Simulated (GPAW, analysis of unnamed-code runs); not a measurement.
**A hop of Be in Be2C (Fm-3m), charge 0 (GPAW)**

Wanted: path and barrier of a jump of Be in Be2C (Fm-3m) at charge 0. The case: V_Be hop (3.1 Å), in a cell of 48 host atoms with 1 Be taken out.

Method: GPAW plane-wave PAW DFT, PBE; nudged elastic band between two relaxed defect structures, in GPAW 26.7.0.

### 1. The starting structure

The cell holds 47 atoms: 31 Be and 16 C. Its edges and angles: a = 7.531 Å, b = 7.531 Å, c = 7.531 Å, α = 109.5°, β = 109.5°, γ = 109.5°. It derives from Be2C (space group Fm-3m). Nearest the centre at fractional (0.125, 0.375, 0.250): C38 at 1.08 Å, Be21 at 1.51 Å, Be18 at 1.52 Å, Be2 at 1.55 Å, C34 at 2.40 Å, C45 at 2.40 Å, C32 at 2.41 Å, C37 at 2.45 Å.

The cell's shortest repeat is 7.5 Å.

### 2. Relaxation of the start point, charge 0

A barrier is counted from a minimum, so both ends are relaxed first. Small random displacements break the symmetry of the ideal sites, so that the defect can distort if it gains by it.

File run.py:

```python
import numpy as np
from ase.io import read, write
from ase.parallel import parprint, world
from gpaw import GPAW, PW
from ase.optimize import BFGS

atoms = read('POSCAR')
calc = GPAW(mode=PW(520),
            xc='PBE',
            kpts={'size': (1, 1, 1), 'gamma': True},
            occupations={'name': 'fermi-dirac', 'width': 0.001},
            nbands=71,
            convergence={'density': 1e-05, 'forces': 0.001},
            maxiter=150,
            symmetry='off',
            txt='gpaw.txt')
atoms.calc = calc
opt = BFGS(atoms, trajectory='relax.traj', logfile='-')
done = opt.run(fmax=0.02, steps=80)
parprint('Converged:', done)
energy = atoms.get_potential_energy()
forces = atoms.get_forces()
parprint(f'Energy: {energy:.6f} eV, largest force {np.linalg.norm(forces, axis=1).max():.4f} eV/A')
calc.write('gs.gpw')
write('final.xyz', atoms)
for s in range(calc.get_number_of_spins()):
    parprint('Levels (eV), spin', s, calc.get_eigenvalues(kpt=0, spin=s)[-16:].round(3))
```

File POSCAR:

```
Be C 
 1.0000000000000000
    -4.3478587242485922    4.3478587242485887    4.3478587242485762
     4.3478587242485851   -4.3478587242486029    4.3478587242485762
     4.3478587242485940    4.3478587242486135   -4.3478587242485762
 Be  C  
  31  16
Direct
  0.0010915429910068  0.0038221694278849  0.2492855820207101
 -0.0037932083083365  0.2507119491562003 -0.0015056137956946
 -0.0009992362764376  0.5028170211620002  0.7482764971175925
 -0.0010107216615426  0.7456085642561806  0.4995278517288843
  0.2501834458802836 -0.0019795708704628  0.0028702632184475
  0.2475190841471910  0.2497559139379565  0.7457925724009605
  0.2546563974384414  0.7511955495572744  0.2514265148443113
  0.4955719763196718 -0.0009970262203848  0.7494088912988679
  0.5041793609822195  0.2521418150288303  0.5000521530080400
  0.4988130160504988  0.4991630550840909  0.2454681827311874
  0.4993535658838970  0.7527207547728880  0.0034034393632562
  0.7464311254073240  0.0004126795996335  0.4971907875550180
  0.7508771027801679  0.2541780956079198  0.2499743661039648
  0.7520827118722518  0.5048055640841196  0.0016771696772705
  0.7510882170292622  0.7523393447317649  0.7476474515404631
  0.0020765545673902 -0.0014867844383087  0.7474896464781169
 -0.0039802588238366  0.2461341255597908  0.4959079234908316
 -0.0009507207638449  0.4966363501630265  0.2513639969254124
  0.0001799201642765  0.7535091568429965 -0.0011061723170716
  0.2513193819216710  0.0043564354337393  0.5002913878585838
  0.2485587442564542  0.2524607314402083  0.2479970782313647
  0.2541046048513100  0.5038199375811364  0.0012774969400653
  0.2544731360842742  0.7529736292915159  0.7539131868035011
  0.4992625111611173  0.0031046268449201  0.2529761304904937
  0.5041080588197362  0.2541291135198206  0.0018560820204869
  0.4972671913184820  0.4951862654757212  0.7480565893368079
  0.4960043343320177  0.7480176517781629  0.4957212868782701
  0.7463343012965975 -0.0041259217090624 -0.0040930655825240
  0.7479032075069844  0.2482251356745911  0.7522406826094419
  0.7515316551570627  0.5000705543906966  0.5042591321916842
  0.7543087867531757  0.7511274380480342  0.2534105772674621
  0.0030942162569547  0.0047264492044928  0.0018984369044406
  0.0029375265389174  0.2512558839476811  0.7545721965582410
  0.0010934736794167  0.4987555018433578  0.4964538584072705
  0.0021789497259952  0.7473499573363501  0.2493192013042434
  0.2548166513373288  0.0030415324924921  0.7524035067766603
  0.2524352135843639  0.2522306250721661  0.5048725176302877
  0.2504158589841586  0.4962000642440557  0.2476569594229149
  0.2515418664852342  0.7535061302889764  0.0044457821708856
  0.4976067178989078 -0.0043379521099974  0.4995672825658201
  0.4964545487206448  0.2481687418305260  0.2509439225969284
  0.5045492843738363  0.5010874762817875  0.0027842760553189
  0.4985985911184707  0.7519992699320021  0.7530419243225503
  0.7531299203269206 -0.0002335330324549  0.2484230920158670
  0.7540864379279646  0.2508432036471970  0.0035025360758904
  0.7458334966204982  0.4979554821945320  0.7458571584130366
  0.7523992390379335  0.7478465373993793  0.5015096077625768
```

Launch:

```console
OMP_NUM_THREADS=1 mpirun -n 8 gpaw python run.py > stdout
```

What it wrote:

```text
[shortened: banners, details of potentials and solvers, and blank lines are left out]
Input parameters:
  mode=PW(ecut=520.0),
  convergence={'density': 1e-05, 'forces': 0.001},
  kpts=MonkhorstPack(size=(1, 1, 1), gamma=True),
  maxiter=150,
  nbands=71,
  occupations=Occupations(name='fermi-dirac', width=0.001),
  symmetry=Symmetry(point_group=False, time_reversal=False),
  xc=XC(name='PBE')
Atoms  # Å, Bohr magnetons
|    | symbol |         x |         y |         z |    initial magnetic moments |
|  0 |     Be |  1.095731 |  1.071986 | -1.062494 | ( 0.0000,  0.0000,  0.0000) |
|  1 |     Be |  1.100006 | -1.113099 |  1.080114 | ( 0.0000,  0.0000,  0.0000) |
|  2 |     Be |  5.443922 |  1.062879 | -1.071568 | ( 0.0000,  0.0000,  0.0000) |
|  3 |     Be |  5.418072 | -1.074319 |  1.065530 | ( 0.0000,  0.0000,  0.0000) |
|  4 |     Be | -1.083890 |  1.108849 |  1.066676 | ( 0.0000,  0.0000,  0.0000) |
|  5 |     Be |  3.252326 |  3.232875 | -1.080519 | ( 0.0000,  0.0000,  0.0000) |
|  6 |     Be |  3.252049 | -1.065715 |  3.280135 | ( 0.0000,  0.0000,  0.0000) |
|  7 |     Be |  1.099312 |  5.417336 | -1.107982 | ( 0.0000,  0.0000,  0.0000) |
[...]
Unit cell  # Å
| periodic |         x |         y |         z |  lengths |     angles |
|      yes | -4.347859 |  4.347859 |  4.347859 | 7.530712 | 109.471221 |
|      yes |  4.347859 | -4.347859 |  4.347859 | 7.530712 | 109.471221 |
|      yes |  4.347859 |  4.347859 | -4.347859 | 7.530712 | 109.471221 |
Number of symmetries: 1
|   | kind |            matrix            |
| 0 |  E   |  1, 0, 0,  0, 1, 0,  0, 0, 1 |
BZ-sampling:
  Number of BZ points: 1
  Number of IBZ points: 1
  Monkhorst-Pack size: [1, 1, 1]
  Monkhorst-Pack shift: [0, 0, 0]
K-points  # in reciprocal-cell coordinates
|   |                                coordinates |     weight |
| 0 | (  0.00000000,   0.00000000,   0.00000000) | 1.00000000 |
Plane wave coefficients: 4391
Cutoff: 520.0 eV
Spin-components: 1 (collinear spins)
Bands:           71
Projectors:      173
Spin-degeneracy: 2
Datatype:        float64
Density:
  Valence electrons: 126.0
  Components: 1
  Grid points: [40 40 40]
  Charge: 0.0  # |e|
Potential:
  Grid points: [40 40 40]
species:
  Be:
    valence: 2
    | kind |    occ | energy [eV] | rcut [Å] |
    |   2s |  2.000 |      -5.610 |    0.794 |
    |   2p |  0.000 |      -2.018 |    0.794 |
    |    s |        |      21.602 |    0.794 |
    Using partial waves for Be as LCAO basis
  C:
    valence: 4
    | kind |    occ | energy [eV] | rcut [Å] |
    |   2s |  2.000 |     -13.751 |    0.635 |
    |   2p |  2.000 |      -5.284 |    0.635 |
    |    s |        |      13.461 |    0.635 |
    |    p |        |      21.927 |    0.635 |
    |    d |        |       0.000 |    0.635 |
    Using partial waves for C as LCAO basis
Reference energy: -28785.784030  # eV
eigensolver:
  Converge bands: occupied
  niter=2
density mixing:
  MSR1-Mixer
  Pratt-step length: 0.05
  Old densities: 10
  SVD Regularization: 0.005
  Good broyden scale: 1.0
  Trust region scale: 1.0
  Backstep threshold: 4.0
  History deletion threshold: 6.0
  Fourier metric: weight=20.0, sigma=0.015
occupation numbers:
  Fermi-Dirac:
    width: 0.0010  # eV
poisson solver:
  ecut: 4160.0  # eV
xc functional:
Initialization done in: 1.217 s
convergence criteria:
maximum number of iterations: 150
SCF iterations
|iter     | |      energy | eigst |  dens |force |
|iter:   1| | -278.944005 | +0.04 |       |      |
|iter:   2| | -275.885120 | -1.80 | -0.69 |      |
|iter:   3| | -265.682673 | -0.59 | -0.74 |      |
|iter:   4| | -266.167958 | -1.51 | -1.30 |      |
|iter:   5| | -265.689118 | -1.83 | -1.53 |      |
|iter:   6| | -265.713245 | -2.45 | -1.60 |      |
|iter:   7| | -265.637456 | -2.78 | -1.75 |      |
|iter:   8| | -265.632244 | -3.50 | -1.81 |      |
|iter:   9| | -265.632763c| -3.87 | -1.92 |      |
[...]
|iter:  30| | -265.614774c| -7.88c| -3.94 |      |
|iter:  31| | -265.614774c| -8.45c| -4.53 |      |
|iter:  32| | -265.614774c| -8.62c| -4.52 |      |
|iter:  33| | -265.614773c| -9.25c| -4.51 |      |
|iter:  34| | -265.614773c|-10.00c| -5.10c|      |
|iter:  35| | -265.614773c|-10.27c| -5.21c|-2.82 |
|iter:  36| | -265.614773c|-10.28c| -4.92 |      |
|iter:  37| | -265.614773c|-10.75c| -5.80c|-2.98 |
|iter:  38| | -265.614773c|-11.19c| -5.96c|-3.98c|
Converged in 38 steps
SCF loop duration: 10.051 s (0.264 s/step)
Energy contributions relative to reference atoms: (reference = -28785.784030)
Energy contributions:
  Kinetic:         222.895061
  Coulomb:        -157.318046
  Zero:             -1.578627
  External:          0.000000
  Xc:             -329.611348
  Entropy:          -0.003623
  Spinorbit:         0.000000
  Free energy:    -265.616584
  Extrapolated:   -265.614773
dipole moment: (-17.647112, -67.004246, 18.451561)  # |e|*Ang
Fermi level: 8.558
Eigenvalues  # (at kpt = [0.000, 0.000, 0.000])
| band index |      eig [eV] | occ [0-2] |
|          0 |        -6.584 |     2.000 |
[...]
Gap: 1.007 eV
Transition (v -> c):
  (s=0, k=0, n=63, [0.00, 0.00, 0.00]) -> (s=0, k=0, n=64, [0.00, 0.00, 0.00])
No difference between direct/indirect transitions
Forces  # eV/Ang
|        x |        y |        z |
|  0.24081 |  0.35041 |  0.26730 |  # Be   0
|  0.13270 |  0.65780 |  0.45139 |  # Be   1
| -0.53482 |  0.14173 |  0.16775 |  # Be   2
| -0.34396 |  0.32970 |  0.25971 |  # Be   3
|  0.16093 | -0.29404 |  0.50410 |  # Be   4
|  0.09024 | -0.03073 |  0.24925 |  # Be   5
| -0.06335 | -0.01582 | -0.83027 |  # Be   6
| -0.46432 |  0.38399 | -0.16490 |  # Be   7
[...]
Atoms  # Å, Bohr magnetons
|    | symbol |         x |         y |         z |    initial magnetic moments |
|  0 |     Be |  1.099171 |  1.076992 | -1.058676 | ( 0.0000,  0.0000,  0.0000) |
|  1 |     Be |  1.101902 | -1.103701 |  1.086562 | ( 0.0000,  0.0000,  0.0000) |
|  2 |     Be |  5.436282 |  1.064903 | -1.069171 | ( 0.0000,  0.0000,  0.0000) |
|  3 |     Be |  5.413158 | -1.069609 |  1.069240 | ( 0.0000,  0.0000,  0.0000) |
|  4 |     Be | -1.081591 |  1.104648 |  1.073877 | ( 0.0000,  0.0000,  0.0000) |
|  5 |     Be |  3.253615 |  3.232436 | -1.076959 | ( 0.0000,  0.0000,  0.0000) |
|  6 |     Be |  3.251144 | -1.065941 |  3.268274 | ( 0.0000,  0.0000,  0.0000) |
|  7 |     Be |  1.092679 |  5.422821 | -1.110338 | ( 0.0000,  0.0000,  0.0000) |
[...]
Unit cell  # Å
| periodic |         x |         y |         z |  lengths |     angles |
[...]
Gap: 0.016 eV
[...]
Forces  # eV/Ang
|        x |        y |        z |
[...]
SCF iterations
|iter     | |      energy | eigst |  dens |force |
[...]
Converged in 12 steps
[...]
Energy contributions relative to reference atoms: (reference = -28785.784030)
Energy contributions:
  Kinetic:         224.653016
  Coulomb:        -159.780486
  Zero:             -1.575300
  External:          0.000000
  Xc:             -330.418687
  Entropy:          -0.000000
[...]
Free energy:    -267.121457
  Extrapolated:   -267.121457
[...]
Fermi level: 8.460
[...]
| band index |      eig [eV] | occ [0-2] |
[...]
Gap: 0.258 eV
[...]
Forces  # eV/Ang
|        x |        y |        z |
[...]
SCF iterations
|iter     | |      energy | eigst |  dens |force |
[...]
Converged in 11 steps
[...]
Energy contributions relative to reference atoms: (reference = -28785.784030)
Energy contributions:
  Kinetic:         224.275161
  Coulomb:        -159.465835
  Zero:             -1.575790
  External:          0.000000
  Xc:             -330.418475
  Entropy:          -0.000000
[...]
Free energy:    -267.184940
  Extrapolated:   -267.184940
[...]
Fermi level: 8.460
[...]
| band index |      eig [eV] | occ [0-2] |
[...]
Gap: 0.176 eV
[...]
Forces  # eV/Ang
|        x |        y |        z |
[...]
SCF iterations
|iter     | |      energy | eigst |  dens |force |
[...]
Converged in 9 steps
[...]
Energy contributions relative to reference atoms: (reference = -28785.784030)
Energy contributions:
  Kinetic:         224.260116
  Coulomb:        -159.455452
  Zero:             -1.575610
  External:          0.000000
  Xc:             -330.419839
  Entropy:          -0.000000
[...]
Free energy:    -267.190785
  Extrapolated:   -267.190785
[...]
Fermi level: 8.460
[...]
| band index |      eig [eV] | occ [0-2] |
[...]
Gap: 0.174 eV
[...]
Forces  # eV/Ang
|        x |        y |        z |
[...]
SCF iterations
|iter     | |      energy | eigst |  dens |force |
[...]
Converged in 10 steps
[...]
Energy contributions relative to reference atoms: (reference = -28785.784030)
Energy contributions:
  Kinetic:         224.282326
  Coulomb:        -159.482933
  Zero:             -1.574750
  External:          0.000000
  Xc:             -330.427112
  Entropy:          -0.000000
[...]
Free energy:    -267.202469
  Extrapolated:   -267.202469
[...]
Fermi level: 8.460
[...]
| band index |      eig [eV] | occ [0-2] |
[...]
Gap: 0.183 eV
[...]
Forces  # eV/Ang
|        x |        y |        z |
[...]
SCF iterations
|iter     | |      energy | eigst |  dens |force |
[...]
Converged in 9 steps
[...]
Energy contributions relative to reference atoms: (reference = -28785.784030)
Energy contributions:
  Kinetic:         224.289777
  Coulomb:        -159.491178
  Zero:             -1.574586
  External:          0.000000
  Xc:             -330.427558
  Entropy:          -0.000000
[...]
Free energy:    -267.203545
  Extrapolated:   -267.203545
[...]
Fermi level: 8.460
[...]
| band index |      eig [eV] | occ [0-2] |
[...]
Gap: 0.188 eV
[...]
Forces  # eV/Ang
|        x |        y |        z |
[...]
SCF iterations
|iter     | |      energy | eigst |  dens |force |
[...]
Converged in 9 steps
[...]
Energy contributions relative to reference atoms: (reference = -28785.784030)
Energy contributions:
  Kinetic:         224.291779
  Coulomb:        -159.493726
  Zero:             -1.574412
  External:          0.000000
  Xc:             -330.428472
  Entropy:          -0.000000
[...]
Free energy:    -267.204830
  Extrapolated:   -267.204830
[...]
Fermi level: 8.460
[...]
| band index |      eig [eV] | occ [0-2] |
[...]
Gap: 0.193 eV
[...]
Forces  # eV/Ang
|        x |        y |        z |
[...]
SCF iterations
|iter     | |      energy | eigst |  dens |force |
[...]
Converged in 9 steps
[...]
Energy contributions relative to reference atoms: (reference = -28785.784030)
Energy contributions:
  Kinetic:         224.284907
  Coulomb:        -159.486059
  Zero:             -1.574406
  External:          0.000000
  Xc:             -330.429802
  Entropy:          -0.000000
[...]
Free energy:    -267.205360
  Extrapolated:   -267.205360
[...]
Fermi level: 8.460
[...]
| band index |      eig [eV] | occ [0-2] |
[...]
Gap: 0.194 eV
[...]
Forces  # eV/Ang
|        x |        y |        z |
[...]
SCF iterations
|iter     | |      energy | eigst |  dens |force |
[...]
Converged in 9 steps
[...]
Energy contributions relative to reference atoms: (reference = -28785.784030)
Energy contributions:
  Kinetic:         224.277031
  Coulomb:        -159.476454
  Zero:             -1.574473
  External:          0.000000
  Xc:             -330.431783
  Entropy:          -0.000000
[...]
Free energy:    -267.205679
  Extrapolated:   -267.205679
[...]
Fermi level: 8.460
[...]
| band index |      eig [eV] | occ [0-2] |
[...]
Gap: 0.192 eV
[...]
Forces  # eV/Ang
|        x |        y |        z |
[...]
SCF iterations
|iter     | |      energy | eigst |  dens |force |
|iter:   1| | -267.205909c| -5.23 |       |      |
|iter:   2| | -267.205886c| -7.01 | -3.59 |      |
|iter:   3| | -267.205829c| -5.99 | -3.65 |      |
|iter:   4| | -267.205824c| -7.20 | -4.03 |      |
|iter:   5| | -267.205823c| -7.88c| -4.41 |      |
|iter:   6| | -267.205823c| -8.25c| -4.87 |      |
|iter:   7| | -267.205823c| -8.75c| -5.23c|-2.00 |
|iter:   8| | -267.205823c| -9.54c| -5.81c|-3.80c|
Converged in 8 steps
SCF loop duration: 2.338 s (0.292 s/step)
Energy contributions relative to reference atoms: (reference = -28785.784030)
Energy contributions:
  Kinetic:         224.275741
  Coulomb:        -159.473396
  Zero:             -1.574540
  External:          0.000000
  Xc:             -330.433628
  Entropy:          -0.000000
  Spinorbit:         0.000000
  Free energy:    -267.205823
  Extrapolated:   -267.205823
dipole moment: (17.038095, -35.110377, -34.053651)  # |e|*Ang
Fermi level: 8.460
Eigenvalues  # (at kpt = [0.000, 0.000, 0.000])
| band index |      eig [eV] | occ [0-2] |
|          0 |        -6.503 |     2.000 |
[...]
Gap: 0.191 eV
Transition (v -> c):
  (s=0, k=0, n=62, [0.00, 0.00, 0.00]) -> (s=0, k=0, n=63, [0.00, 0.00, 0.00])
No difference between direct/indirect transitions
Forces  # eV/Ang
|        x |        y |        z |
|  0.00186 | -0.00194 | -0.00054 |  # Be   0
|  0.00286 |  0.00215 |  0.00684 |  # Be   1
| -0.00225 | -0.00506 | -0.00024 |  # Be   2
|  0.00618 | -0.00422 |  0.00628 |  # Be   3
| -0.01463 | -0.00173 |  0.00260 |  # Be   4
| -0.00205 | -0.00822 |  0.00899 |  # Be   5
| -0.00193 |  0.00119 |  0.00288 |  # Be   6
|  0.00318 |  0.00401 |  0.00314 |  # Be   7
```

Wall time 56 s (8 MPI ranks of Arm Neoverse V2, shared host); peak memory 1.8 GiB; 7.4 min of CPU time.

The steps of the relaxation:

| step | energy less that of the first step (eV) |
| --- | --- |
| 0 | 0.0000 |
| 1 | -0.5403 |
| 2 | -1.2943 |
| 3 | -1.3821 |
| 4 | -1.5067 |
| 5 | -1.5702 |
| 6 | -1.5760 |
| 7 | -1.5877 |
| 8 | -1.5888 |
| 9 | -1.5901 |
| 10 | -1.5906 |
| 11 | -1.5909 |
| 12 | -1.5910 |

The atoms that moved most (Å):

```csv
atom,dx,dy,dz,length
Be23,-0.207,-0.009,-0.026,0.208
Be27,-0.002,0.041,-0.190,0.194
Be18,-0.008,0.183,0.014,0.184
Be17,0.006,0.031,0.135,0.138
C34,0.087,-0.055,-0.069,0.124
Be21,0.111,0.038,-0.022,0.119
Be26,0.007,-0.117,0.015,0.118
C38,-0.028,-0.069,0.069,0.101
```

Neighbours of Be2 at the end:

```
atom  distance (Å)
 C38         1.814
 C45         1.881
 C33         1.888
 C32         1.914
Be22         2.133
Be18         2.146
Be29         2.154
Be21         2.196
Be16         2.214
Be28         2.217
```

This step gave:

```yaml
highest_filled_level: 8.390 eV
lowest_empty_level: 8.581 eV
r_m_s_move_of_the_farther_half_of_the_atoms: 0.05568 Å
largest_move_from_the_ideal_geometry_of_this_structure_a_common_shift_of_the_far_atoms_taken_out: 0.2027 Å
```

The relaxation gained 1.591 eV and ended with a largest force component of 0.017 eV/Å.

[end of part 1 of 3]

[Logs are printed without paths, hosts, clocks, repeated set-up lines and the standing remarks that a program may print on its own settings, such as how far it seeks lower states.]

[Hosts, paths, dates, database ids (printed as entryN), source tags and the programs' standing remarks are cut or masked in the printed files.]
